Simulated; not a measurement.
# SnAs (Fm-3m): phonon-mediated transition temperature, part 2 of 2

Each step names its level of theory.

So far, log mean phonon energy ħω_log (meV): step 2 (electron–phonon run: PseudoDojo files) 14.0.

### Step 3. Resistivity: finite displacements

Finite displacements in a supercell are the other road to force constants and couplings; here with the base functional.

This step: DFT PBEsol, scalar-relativistic, plane waves, PAW.

input.yaml

```yaml
crystal:
  lattice:
    - [0.0, 2.857509013, 2.857509013]
    - [2.857509013, 0.0, 2.857509013]
    - [2.857509013, 2.857509013, 0.0]
  atoms:
    - { symbol: Sn, position: [0.0, 0.0, 0.0] }
    - { symbol: As, position: [0.5, 0.5, 0.5] }
kpoints:
  mp_grid: { grid: [6, 6, 6] }
hamiltonian:
  xc: pbesol
scf:
  occupations: { method: methfessel_paxton, width: 0.2 }
output:
  eigenvalues: true
phonons:
  method: fd
  supercell: [2, 2, 2]
  temperatures: { t_max: 1000, t_step: 50 }
  qpath:
    path:
      - [[0.0, 0.0, 0.0], [0.5, 0.0, 0.5], [0.625, 0.25, 0.625]]
      - [[0.375, 0.375, 0.75], [0.0, 0.0, 0.0], [0.5, 0.5, 0.5], [0.5, 0.25, 0.75], [0.5, 0.0, 0.5]]
    npoints: 10
  electrical_resistivity:
    mesh: [12, 12, 12]
    temperatures: [20.0, 50.0, 80.0, 100.0, 150.0, 200.0, 273.0, 300.0, 400.0, 500.0, 600.0, 800.0]
  superconductivity: { mesh: [12, 12, 12], eliashberg_equations: false }
```

Started as:

```
dft run input.yaml --threads 4 --pin off --max-ram 10240MiB --backend cpu --events-out ev --progress --plain --runs-dir out
```

Numbers of over 12 decimals in the logs are rounded to 6 here.

Log:

```text
[...]
Crystal: 16 atoms, lattice volume = 373.321 Å³
Basis set: ecut = 420 eV, 7391 PW (Γ), exchange–correlation on 120×120×120 points (8 copies of the dense FFT grid, shifted against one another)
Bands: 152, of which v1, the nominal top of the filled ones, is band 116 counted from 1 (115 counted from 0)
Symmetry: 384 space group operations
k-points: 4 of 27
[...]
SCF iter   1: F=—  HF=-86103.478913 eV  |F-HF|=—  |Δ(HF+E_count)|=         —  Δρ=1.84e-8  dr2=9.70e-13  ethr=1.00e-12  ⟨swp⟩=3.0  Hψ=1499  notcnv=0  defer=16
[...]
SCF iter   2: F=-86103.478913 eV  HF=-86103.478913 eV  |F-HF|=2.91e-11  |Δ(HF+E_count)|=  1.46e-11  S|Δr|=    0.00e0  Δρ=6.72e-9  dr2=1.18e-13  ethr=1.00e-12  ⟨swp⟩=6.8  Hψ=1949  notcnv=0
SCF 1 converged in 2 iterations: F = -86103.478913 eV  dr2 = 1.18e-13
[...]
Symmetry: 8 space group operations
k-points: 6 of 27 (time reversal used)
iter 1 solved again at ethr=5.49e-9 eV; its pass at ethr=3.10e-3 eV (dr2=1.27e-5 eV) is discarded
[...]
SCF iter   6: F=-86103.478899 eV  HF=-86103.478899 eV  |F-HF|=2.91e-11  |Δ(HF+E_count)|=  4.37e-11  S|Δr|=    0.00e0  Δρ=4.21e-8  dr2=6.08e-12  ethr=1.00e-12  ⟨swp⟩=5.2  Hψ=3847  notcnv=0
SCF 2 converged in 6 iterations: F = -86103.478899 eV  dr2 = 6.08e-12
[...]
SCF iter   6: F=-86103.478903 eV  HF=-86103.478903 eV  |F-HF|=0.00e0  |Δ(HF+E_count)|=  2.91e-11  S|Δr|=    0.00e0  Δρ=3.45e-8  dr2=5.05e-12  ethr=1.00e-12  ⟨swp⟩=5.2  Hψ=3654  notcnv=0
SCF 3 converged in 6 iterations: F = -86103.478903 eV  dr2 = 5.05e-12
[...]
Crystal: 2 atoms, lattice volume = 46.665 Å³
Basis set: ecut = 420 eV, 941 PW (Γ), exchange–correlation on 60×60×60 points (8 copies of the dense FFT grid, shifted against one another)
Bands: 19, of which v1, the nominal top of the filled ones, is band 15 counted from 1 (14 counted from 0)
Symmetry: 48 space group operations
k-points: 16 of 216
[...]
SCF iter   1: F=—  HF=-10762.939598 eV  |F-HF|=—  |Δ(HF+E_count)|=         —  Δρ=3.55e-3  dr2=9.53e-3  ethr=1.77e-3  ⟨swp⟩=5.4  Hψ=1385  notcnv=0
[...]
SCF iter   8: F=-10762.934864 eV  HF=-10762.934864 eV  |F-HF|=1.27e-11  |Δ(HF+E_count)|=  1.51e-10  S|Δr|=    0.00e0  Δρ=1.37e-7  dr2=7.06e-12  ethr=1.00e-12  ⟨swp⟩=1.4  Hψ=843  notcnv=0
SCF 4 converged in 8 iterations: F = -10762.934864 eV  dr2 = 7.06e-12
NSCF: frozen V_eff on 16 k-points
[...]
SCF converged after 2 iterations
[...]
Free energy (F): -86103.478913 eV
[...]
Internal energy: -86103.499130 eV  (E = F + TS)
E sigma→0 (E₀):  -86103.483967 eV
Entropy (-TS):   0.020217 eV (1.264 meV/atom)
Fermi energy:    10.694886 eV
[...]
--- Band table (eV) ---
  k-point 0: bands = [... 112 lower, 10.3823, 10.3823, 10.3823, 10.3823, 11.8491, 11.8491, 11.8491, 11.8491, ... 32 higher]
  k-point 1: bands = [... 112 lower, 9.9518, 10.1564, 10.1564, 10.4235, 10.4235, 10.4235, 11.2029, 11.8053, ... 32 higher]
  k-point 2: bands = [... 112 lower, 10.0830, 10.3245, 10.3245, 11.3827, 11.3827, 11.3827, 11.3827, 11.9558, ... 32 higher]
  k-point 3: bands = [... 112 lower, 10.4401, 10.4401, 10.6277, 10.7998, 10.7998, 11.7788, 11.7788, 12.6263, ... 32 higher]
--- Phonons: 2 displaced members + reference (amplitude 0.0025 Å, Σ member SCF iterations 12) ---
  symmetry images taken by strict's conditions (phonons.symmetry_images: auto; settled by the scattering of the electrons by the phonons, which is asked for)
  ASR residual: 9.344e-5 → 0.000e0 eV/Å²; symmetrization residual: 5.545e-5 eV/Å²
  largest component of a force at the reference: 1.4e-28 eV/Å
  ASR residual per site (eV/Å²): 2.43e-6 9.34e-5
  Γ frequencies (cm⁻¹): 0.00 0.00 0.00 100.94 100.94 100.94
[...]
--- Electrical resistivity: potentials and phonons of a 2×2×2 supercell ---
[...]
at the Fermi level of each mesh (of a tensor a third of its trace):
[...]
12×12×12                     0.3328              8.4915    0.4774    0.5242          13.978
          6×6×6                     0.3930              7.6063    0.5522    0.6050          14.065
          3×3×3                     0.4164              5.2958    0.6597    0.7552          13.763
  resistivity on the deck's mesh, µΩ·cm:
[...]
20.00     1.5096e-2              no     1.5096e-2     1.5096e-2     1.5096e-2       2.4247e-2         1.7693e-2
     50.00     4.6550e-1              no     4.6550e-1     4.6550e-1     4.6550e-1       5.9888e-1         4.6935e-1
     80.00      1.4572e0              no      1.4572e0      1.4572e0      1.4572e0        1.5923e0          1.3830e0
    100.00      2.1649e0              no      2.1649e0      2.1649e0      2.1649e0        2.2726e0          2.0253e0
    150.00      3.8413e0              no      3.8413e0      3.8413e0      3.8413e0        3.9127e0          3.5544e0
    200.00      5.4186e0              no      5.4186e0      5.4186e0      5.4186e0        5.4856e0          5.0002e0
    273.00      7.6426e0              no      7.6426e0      7.6426e0      7.6426e0        7.7217e0          7.0434e0
    300.00      8.4533e0              no      8.4533e0      8.4533e0      8.4533e0        8.5391e0          7.7887e0
    400.00      1.1430e1              no      1.1430e1      1.1430e1      1.1430e1        1.1545e1          1.0527e1
    500.00      1.4390e1              no      1.4390e1      1.4390e1      1.4390e1        1.4542e1          1.3253e1
    600.00      1.7354e1              no      1.7354e1      1.7354e1      1.7354e1        1.7546e1          1.5984e1
    800.00      2.3344e1              no      2.3344e1      2.3344e1      2.3344e1        2.3638e1          2.1512e1
[...]
vibrations of 8 cells: unjudged by the run; compare a larger repeat
[...]
--- Superconductivity: potentials and phonons of a 2×2×2 supercell ---
[...]
mesh         λ    ħω_log (meV)  μ* declared at (meV)
       12×12×12    0.4774          13.978               15.052
          6×6×6    0.5522          14.065               15.053
          3×3×3    0.6597          13.763               15.104
  λ by the species' shares of the modes' patterns: Sn 0.1986, As 0.2788
[...]
0.08      2.216         2.262             -             -             -             -              -
      0.10      1.631         1.662             -             -             -             -              -
      0.12      1.143         1.163             -             -             -             -              -
      0.13      0.935         0.951             -             -             -             -              -
      0.14      0.752         0.765             -             -             -             -              -
      0.16      0.457         0.464             -             -             -             -              -
      0.20      0.118         0.120             -             -             -             -              -
[...]
vibrations of 8 cells: unjudged by the run; compare a larger repeat
[...]
```

Wall time 42 s (4 threads of Arm Neoverse V2, shared host); peak memory 1.6 GiB; 2.6 min of CPU time.

Numbers from this step:

```yaml
volume_per_atom: 23.33 Å³
zero_point_energy: 0.03817 eV/cell
highest_frequency_solved_or_plainly_interpolated: 155.4 cm⁻¹
debye_temperature_second_moment: 196 K
resistivity_at_300_k: 8.453 μΩ cm
coupling_constant_lambda: 0.4774
density_of_states_at_the_fermi_level: 0.3328 states/eV a spin and cell
log_mean_phonon_energy_omega_log: 13.98 meV
transport_coupling_constant_lambda_tr: 0.5242, 0.5242, 0.5242 (xx, yy, zz)
drude_plasma_energy: 8.491, 8.491, 8.491 eV (xx, yy, zz)
resistivity_times_mean_free_path: 9.732, 9.732, 9.732 × 10⁻¹⁶ Ω m² (xx, yy, zz)
coupling_lambda_by_branch: 0.0374, 0.0537, 0.0605, 0.123, 0.1, 0.102 (branches by rank of frequency)
```

Transition temperatures:

```csv
μ*,McMillan Tc (K),Allen–Dynes Tc (K)
0.08,2.22,2.26
0.1,1.63,1.66
0.12,1.14,1.16
0.13,0.935,0.951
0.14,0.752,0.765
0.16,0.457,0.464
0.2,0.118,0.12
```

### Step 4. Electron–phonon run: r2SCAN at its own relaxed cell

The functional sets the lattice constant, the bands and the force constants.

This step: DFT r2SCAN, scalar-relativistic, plane waves, PAW.

input.yaml, as its differences from that of step 3:

```diff
@@ -2,5 +2,5 @@
   lattice:
-    - [0.0, 2.857509013, 2.857509013]
-    - [2.857509013, 0.0, 2.857509013]
-    - [2.857509013, 2.857509013, 0.0]
+    - [0.0, 2.8752523955, 2.8752523955]
+    - [2.8752523955, 0.0, 2.8752523955]
+    - [2.8752523955, 2.8752523955, 0.0]
   atoms:
@@ -11,3 +11,3 @@
 hamiltonian:
-  xc: pbesol
+  xc: r2scan
 scf:
@@ -17,4 +17,4 @@
 phonons:
-  method: fd
-  supercell: [2, 2, 2]
+  method: dfpt
+  qmesh: [2, 2, 2]
   temperatures: { t_max: 1000, t_step: 50 }
```

Log:

```text
[...]
Crystal: 2 atoms, lattice volume = 47.540 Å³
Basis set: ecut = 500 eV, 1243 PW (Γ), exchange–correlation on 150×150×150 points (125 copies of the dense FFT grid, shifted against one another)
Bands: 19, of which v1, the nominal top of the filled ones, is band 15 counted from 1 (14 counted from 0)
Symmetry: 48 space group operations
k-points: 30 of 216 (irreducible under 8 space group operations, time reversal used)
[...]
SCF iter   1: F=—  HF=-10903.256302 eV  |F-HF|=—  |Δ(HF+E_count)|=         —  Δρ=4.76e-3  dr2=6.20e-3  dr2_τ=1.65e-3  ethr=1.77e-3  ⟨swp⟩=5.2  Hψ=2630  notcnv=0
[...]
SCF iter   8: F=-10903.273881 eV  HF=-10903.273881 eV  |F-HF|=5.46e-12  |Δ(HF+E_count)|=  6.73e-11  S|Δr|=    0.00e0  Δρ=1.18e-7  dr2=6.72e-12  dr2_τ=5.40e-14  ethr=1.00e-12  ⟨swp⟩=5.8  Hψ=2691  notcnv=0
SCF 1 converged in 8 iterations: F = -10903.273881 eV  dr2 = 6.72e-12
[...]
DFPT response loops at Γ: preconditioner auto → Kerker (q_TF=auto, 2.513 Å⁻¹) (partly filled bands, converged f_vac=0.001); β = 1.00, the filter's whole step (`scf.mixing.beta` (0.50) is not read by the response loops under this deck's `scf.mixing.preconditioner`; to damp them name `kerker` or `kerker_dos`, under which they read `scf.mixing.beta`, and type it under 1.00, their step now; both keys bind the ground state too); Broyden in place of MSR1
[...]
k-points: 16 of 216
SCF iter   1: F=—  HF=-10903.256317 eV  |F-HF|=—  |Δ(HF+E_count)|=         —  Δρ=4.77e-3  dr2=6.21e-3  dr2_τ=1.65e-3  ethr=1.77e-3  ⟨swp⟩=5.2  Hψ=1388  notcnv=0
[...]
SCF iter   8: F=-10903.273881 eV  HF=-10903.273881 eV  |F-HF|=1.82e-12  |Δ(HF+E_count)|=  8.73e-11  S|Δr|=    0.00e0  Δρ=1.19e-7  dr2=6.17e-12  dr2_τ=6.05e-14  ethr=1.00e-12  ⟨swp⟩=1.5  Hψ=864  notcnv=0
SCF 2 converged in 8 iterations: F = -10903.273881 eV  dr2 = 6.17e-12
[...]
SCF converged after 8 iterations
[...]
Free energy (F): -10903.273881 eV
[...]
Internal energy: -10903.276317 eV  (E = F + TS)
E sigma→0 (E₀):  -10903.274490 eV
Entropy (-TS):   0.002436 eV (1.218 meV/atom)
Fermi energy:    10.427861 eV
[...]
--- Band table (eV; the first three rows and the last of 30) ---
  k-point 0: bands = [... 11 lower, 8.2330, 9.5244, 9.5244, 9.5244, 16.5317, 16.5317, 16.5317, 17.2090]
  k-point 1: bands = [... 11 lower, 6.0584, 9.5771, 9.5771, 11.0573, 14.9336, 14.9336, 15.1917, 17.3756]
  k-point 2: bands = [... 11 lower, 3.4717, 9.7993, 9.7993, 11.8423, 13.0735, 13.0735, 13.8877, 18.8693]
  k-point 29: bands = [... 11 lower, 3.8139, 5.2566, 6.4456, 10.0592, 14.9355, 15.5931, 18.8139, 19.2761]
--- Phonons (Γ-DFPT): 2 representative perturbations + reference, on 30 of 216 k-points (Σ response iterations 18) ---
  k mesh reduced under 8 symmetry operations, with k and −k counted as one. Each operation leaves every solved perturbation unchanged. A smaller set is not considered because the functional reads the kinetic-energy density
  ASR residual: 9.042e-5 → 0.000e0 eV/Å²; symmetrization residual: 1.167e-7 eV/Å²
  ASR residual per site (eV/Å²): 9.04e-5 1.34e-5
  Γ frequencies (cm⁻¹): 0.00 0.00 0.00 83.96 83.96 83.96
--- Phonons (arbitrary-q DFPT): 3 irreducible q on the 2×2×2 mesh ---
[...]
interpolated dispersion: 62 rows × 6 modes
[...]
--- Electrical resistivity: potentials and phonons of a 2×2×2 supercell ---
[...]
at the Fermi level of each mesh (of a tensor a third of its trace):
[...]
12×12×12                     0.3259              8.4465    0.5551    0.6304          13.853
          6×6×6                     0.3584              7.5557    0.5892    0.6539          13.924
          3×3×3                     0.3904              5.3232    0.6987    0.8178          14.171
  resistivity on the deck's mesh, µΩ·cm:
[...]
20.00     1.4004e-2              no     1.4004e-2     1.4004e-2     1.4004e-2       2.6447e-2         1.5842e-2
     50.00     5.8250e-1              no     5.8250e-1     5.8250e-1     5.8250e-1       7.5907e-1         5.6198e-1
     80.00      1.8113e0              no      1.8113e0      1.8113e0      1.8113e0        1.9779e0          1.6504e0
    100.00      2.6698e0              no      2.6698e0      2.6698e0      2.6698e0        2.8030e0          2.4038e0
    150.00      4.6911e0              no      4.6911e0      4.6911e0      4.6911e0        4.7866e0          4.1890e0
    200.00      6.5922e0              no      6.5922e0      6.5922e0      6.5922e0        6.6884e0          5.8760e0
    273.00      9.2742e0              no      9.2742e0      9.2742e0      9.2742e0        9.3929e0          8.2602e0
    300.00      1.0252e1              no      1.0252e1      1.0252e1      1.0252e1        1.0381e1          9.1297e0
    400.00      1.3838e1              no      1.3838e1      1.3838e1      1.3838e1        1.4015e1          1.2321e1
    500.00      1.7395e1              no      1.7395e1      1.7395e1      1.7395e1        1.7629e1          1.5489e1
    600.00      2.0939e1              no      2.0939e1      2.0939e1      2.0939e1        2.1238e1          1.8648e1
    800.00      2.8027e1              no      2.8027e1      2.8027e1      2.8027e1        2.8485e1          2.4972e1
[...]
vibrations of 8 cells: unjudged by the run; compare a larger repeat
[...]
--- Superconductivity: potentials and phonons of a 2×2×2 supercell ---
[...]
mesh         λ    ħω_log (meV)  μ* declared at (meV)
       12×12×12    0.5551          13.853               14.683
          6×6×6    0.5892          13.924               14.707
          3×3×3    0.6987          14.171               15.024
  λ by the species' shares of the modes' patterns: Sn 0.2130, As 0.3422
[...]
0.08      3.612         3.704             -             -             -             -              -
      0.10      2.867         2.934             -             -             -             -              -
      0.12      2.205         2.253             -             -             -             -              -
      0.13      1.908         1.947             -             -             -             -              -
      0.14      1.632         1.665             -             -             -             -              -
      0.16      1.152         1.173             -             -             -             -              -
      0.20      0.472         0.479             -             -             -             -              -
[...]
vibrations of 8 cells: unjudged by the run; compare a larger repeat
[...]
```

It took 1.7 min on 4 threads; peak memory 2.6 GiB.

Numbers from this step:

| Item | Value |
| --- | --- |
| volume per atom | 23.77 Å³ |
| zero point energy | 0.03698 eV/cell |
| highest frequency, solved or plainly interpolated | 158 cm⁻¹ |
| Debye temperature (second moment) | 189 K |
| resistivity at 300 K | 10.25 μΩ cm |
| coupling constant λ | 0.5551 |
| density of states at the Fermi level | 0.3259 states/eV a spin and cell |
| log mean phonon energy ħω_log | 13.85 meV |
| transport coupling constant λ_tr | 0.6304, 0.6304, 0.6304 (xx, yy, zz) |
| Drude plasma energy | 8.447, 8.447, 8.447 eV (xx, yy, zz) |
| resistivity times mean free path | 9.962, 9.962, 9.962 × 10⁻¹⁶ Ω m² (xx, yy, zz) |
| second-moment phonon energy ħω₂ | 14.68 meV |
| coupling λ by branch | 0.0305, 0.0505, 0.0876, 0.15, 0.116, 0.121 (branches by rank of frequency) |

Transition temperatures:

```csv
μ*,McMillan Tc (K),Allen–Dynes Tc (K)
0.08,3.61,3.7
0.1,2.87,2.93
0.12,2.21,2.25
0.13,1.91,1.95
0.14,1.63,1.66
0.16,1.15,1.17
0.2,0.472,0.479
```

The Eliashberg function α²F has structure finer than the step of the table below, so its rows give means over 0.5 meV, whole bins alone (the curve runs from 0.076 to 19.3 meV). Peaks (meV: height): α²F 16.59: 0.869, 17.95: 1.59; α²F tr 16.59: 1.02, 17.95: 1.89.

Table of Eliashberg function α²F by phonon energy; means over each step:

```csv
phonon energy (meV),α²F,α²F tr
1.5,7.8e-5,1.7e-5
2.0,2.5e-4,1.1e-4
2.5,6.1e-4,2.4e-4
3.0,0.00183,8.4e-4
3.5,0.00249,0.00128
4.0,0.00333,0.00190
4.5,0.00476,0.00303
5.0,0.00635,0.00452
5.5,0.00777,0.00602
6.0,0.00976,0.00796
6.5,0.0187,0.0172
7.0,0.0318,0.0285
7.5,0.0437,0.0372
8.0,0.0512,0.0429
8.5,0.0656,0.0546
9.0,0.0942,0.0821
9.5,0.103,0.0955
10.0,0.119,0.115
10.5,0.174,0.181
11.0,0.220,0.243
11.5,0.225,0.250
12.0,0.231,0.257
12.5,0.219,0.248
13.0,0.228,0.258
13.5,0.289,0.329
14.0,0.346,0.414
14.5,0.432,0.546
15.0,0.432,0.537
15.5,0.471,0.576
16.0,0.572,0.696
16.5,0.820,0.970
17.0,0.737,0.861
17.5,0.573,0.679
18.0,1.13,1.33
18.5,0.262,0.291
19.0,0.0482,0.0538
```

The Eliashberg function α²F has structure finer than the step of the table below, so its rows give means over 1 meV, whole bins alone (the curve runs from 0.076 to 19.3 meV). Peaks (meV: height): α²F 16.6: 0.869, 18.0: 1.59; Sn 11.1: 0.138, 16.6: 0.170, 18.0: 0.229; As 16.9: 0.703, 18.0: 1.36.

Eliashberg function α²F against phonon energy; means over each step:

```csv
phonon energy (meV),α²F,Sn,As
1,1.4e-5,3.0e-6,0
2,2.6e-4,1.7e-4,1.1e-4
3,0.00169,0.00103,6.4e-4
4,0.00341,0.00213,0.00128
5,0.00632,0.00388,0.00243
6,0.0104,0.00662,0.00380
7,0.0317,0.0230,0.00866
8,0.0525,0.0392,0.0133
9,0.0912,0.0711,0.0200
10,0.125,0.0896,0.0358
11,0.213,0.129,0.0840
12,0.227,0.128,0.0990
13,0.236,0.114,0.122
14,0.354,0.144,0.210
15,0.442,0.150,0.292
16,0.602,0.153,0.448
17,0.677,0.139,0.538
18,0.849,0.146,0.703
```

### Step 5. Outcome

| Quantity | Value |
| --- | --- |
| meshes | q 2×2×2, k 6×6×6, scattering 12×12×12 |
| coupling constant λ | 0.555 |
| log mean phonon energy ħω_log | 13.8 meV |
| Allen–Dynes Tc at μ* = 0.1 | 2.93 K |
| Allen–Dynes Tc at μ* = 0.13 | 1.95 K |

**Reading.** In the last run (r2SCAN, q 2×2×2, k 6×6×6, scattering 12×12×12), with λ = 0.56 and ħω_log = 13.8 meV, Tc at μ* = 0.13 is 1.9 K by McMillan's formula and 1.9 K by Allen and Dynes's. Allen and Dynes's formula meets the measured 3.6 K at μ* near 0.08. Raising μ* from 0.10 to 0.16 lowers the Allen–Dynes value from 2.9 to 1.2 K. By the run's own test λ is not converged in the fine mesh: it moves by 6 % between the two finest, and by up to 16 % in the other runs. The run's transport test calls it not converged in the mesh; ρ(300 K) moves by 29 % in the component that moves most. λ of these runs moves by 6 to 16 % between their two finest meshes, and Tc by more, so small gaps between the runs or to the measured value rank nothing. These meshes are coarse. Over the runs, λ takes the values 0.476, 0.477 and 0.555, in the order shown. μ* is a typed number, phonons are harmonic, and spin fluctuations are left out; at μ* = 0.13 McMillan's formula turns 1 % in λ into about 4.2 % in Tc.

Computed beside measured:

```
                                                   quantity  measured  Allen–Dynes, PBEsol, q 2×2×2, fine 12×12×12, PseudoDojo files  Allen–Dynes, PBEsol, q 2×2×2, fine 12×12×12, displacements  Allen–Dynes, r2SCAN, q 2×2×2, fine 12×12×12
superconducting transition temperature (μ* = 0.13) (kelvin)       3.6                                                 0.93 (-74.1 %)                                              0.95 (-73.6 %)                               1.95 (-45.8 %)
```

Measured values from arxiv:1910.07426 (2019).

Verdict: For the superconducting transition temperature, of the levels listed nearest comes Allen–Dynes, r2SCAN, q 2×2×2, fine 12×12×12 (-45.8 %, a clear miss) and farthest Allen–Dynes, PBEsol, q 2×2×2, fine 12×12×12, PseudoDojo files (-74.1 %, a clear miss). Limits of convergence are named above.

[Logs are printed without paths, hosts, clocks, repeated set-up lines and the standing remarks that a program may print on its own settings, such as how far it seeks lower states.]

[Hosts, paths, dates, database ids (printed as entryN), source tags and the programs' standing remarks are cut or masked in the printed files.]
